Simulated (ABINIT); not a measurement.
Planning a run of ABINIT 10.8.3 on Te2W (P6_3/mmc). The input:

```
acell 3*1.0 Angstrom
rprim 
  3.561546647824 -0.000000000006 0.000000000000
  -1.780773323907 3.084389873782 0.000000000000
  0.000000000000 0.000000000000 14.847225700000
ntypat 2
znucl 52 74
natom 6
typat 1 1 1 1 2 2
xred 
  0.333333333333 0.666666666667 0.870815100000
  0.666666666667 0.333333333333 0.129184900000
  0.666666666667 0.333333333333 0.370815100000
  0.333333333333 0.666666666667 0.629184900000
  0.333333333333 0.666666666667 0.250000000000
  0.666666666667 0.333333333333 0.750000000000
pp_dirpath "pseudos"
pseudos "Te.upf, W.upf"
ecut 58
ngkpt 3 3 1
nshiftk 1
shiftk 0 0 0
kptopt 1
chksymbreak 0
istwfk *1
occopt 1
irdwfk 1
optdriver 4
nband 260
gwcalctyp 10
ecutsigx 58
symsigma 1
nkptgw 3
kptgw 
  0.0000000000 0.0000000000 0.0000000000
  0.3333333333 0.0000000000 0.0000000000
  0.3333333333 0.3333333333 0.0000000000
bdgw 
  49 68
  49 68
  49 68
ecuteps 4.8
irdscr 1
ppmodel 1
irdqps 1
indata_prefix "in"
outdata_prefix "out"
tmpdata_prefix "tmp"
```

```sh
OMP_NUM_THREADS=1 mpirun -n 8 abinit run.abi > log
```

Estimate wall time and host memory on 8 MPI ranks of Arm Neoverse V1, shared host.

It took 2.5 min; on shared hardware allow 75 s to 5 min. Peak host memory was 6.7 GiB.

[Paths, hosts, dates, memory and timing lines, banners, echoed tables and standing remarks are left out of the program output.]

[Logs are printed without paths, hosts, clocks, repeated set-up lines and the standing remarks that a program may print on its own settings, such as how far it seeks lower states.]

[Runs of the session that timed out or met a known fault of the program may be left out.]

[Hosts, paths, dates, database ids (printed as entryN), source tags and the programs' standing remarks are cut or masked in the printed files.]

[G0W0 gaps are taken among the corrected bands and points alone; a level outside them can change the order at an edge.]

[Where the unnamed code stands beside ABINIT at settings called matched, ABINIT's density can come from a denser mesh and the files from another edition; pairs whose starting gaps differed by over 0.03 eV were left out, so agreement reads better than it is.]
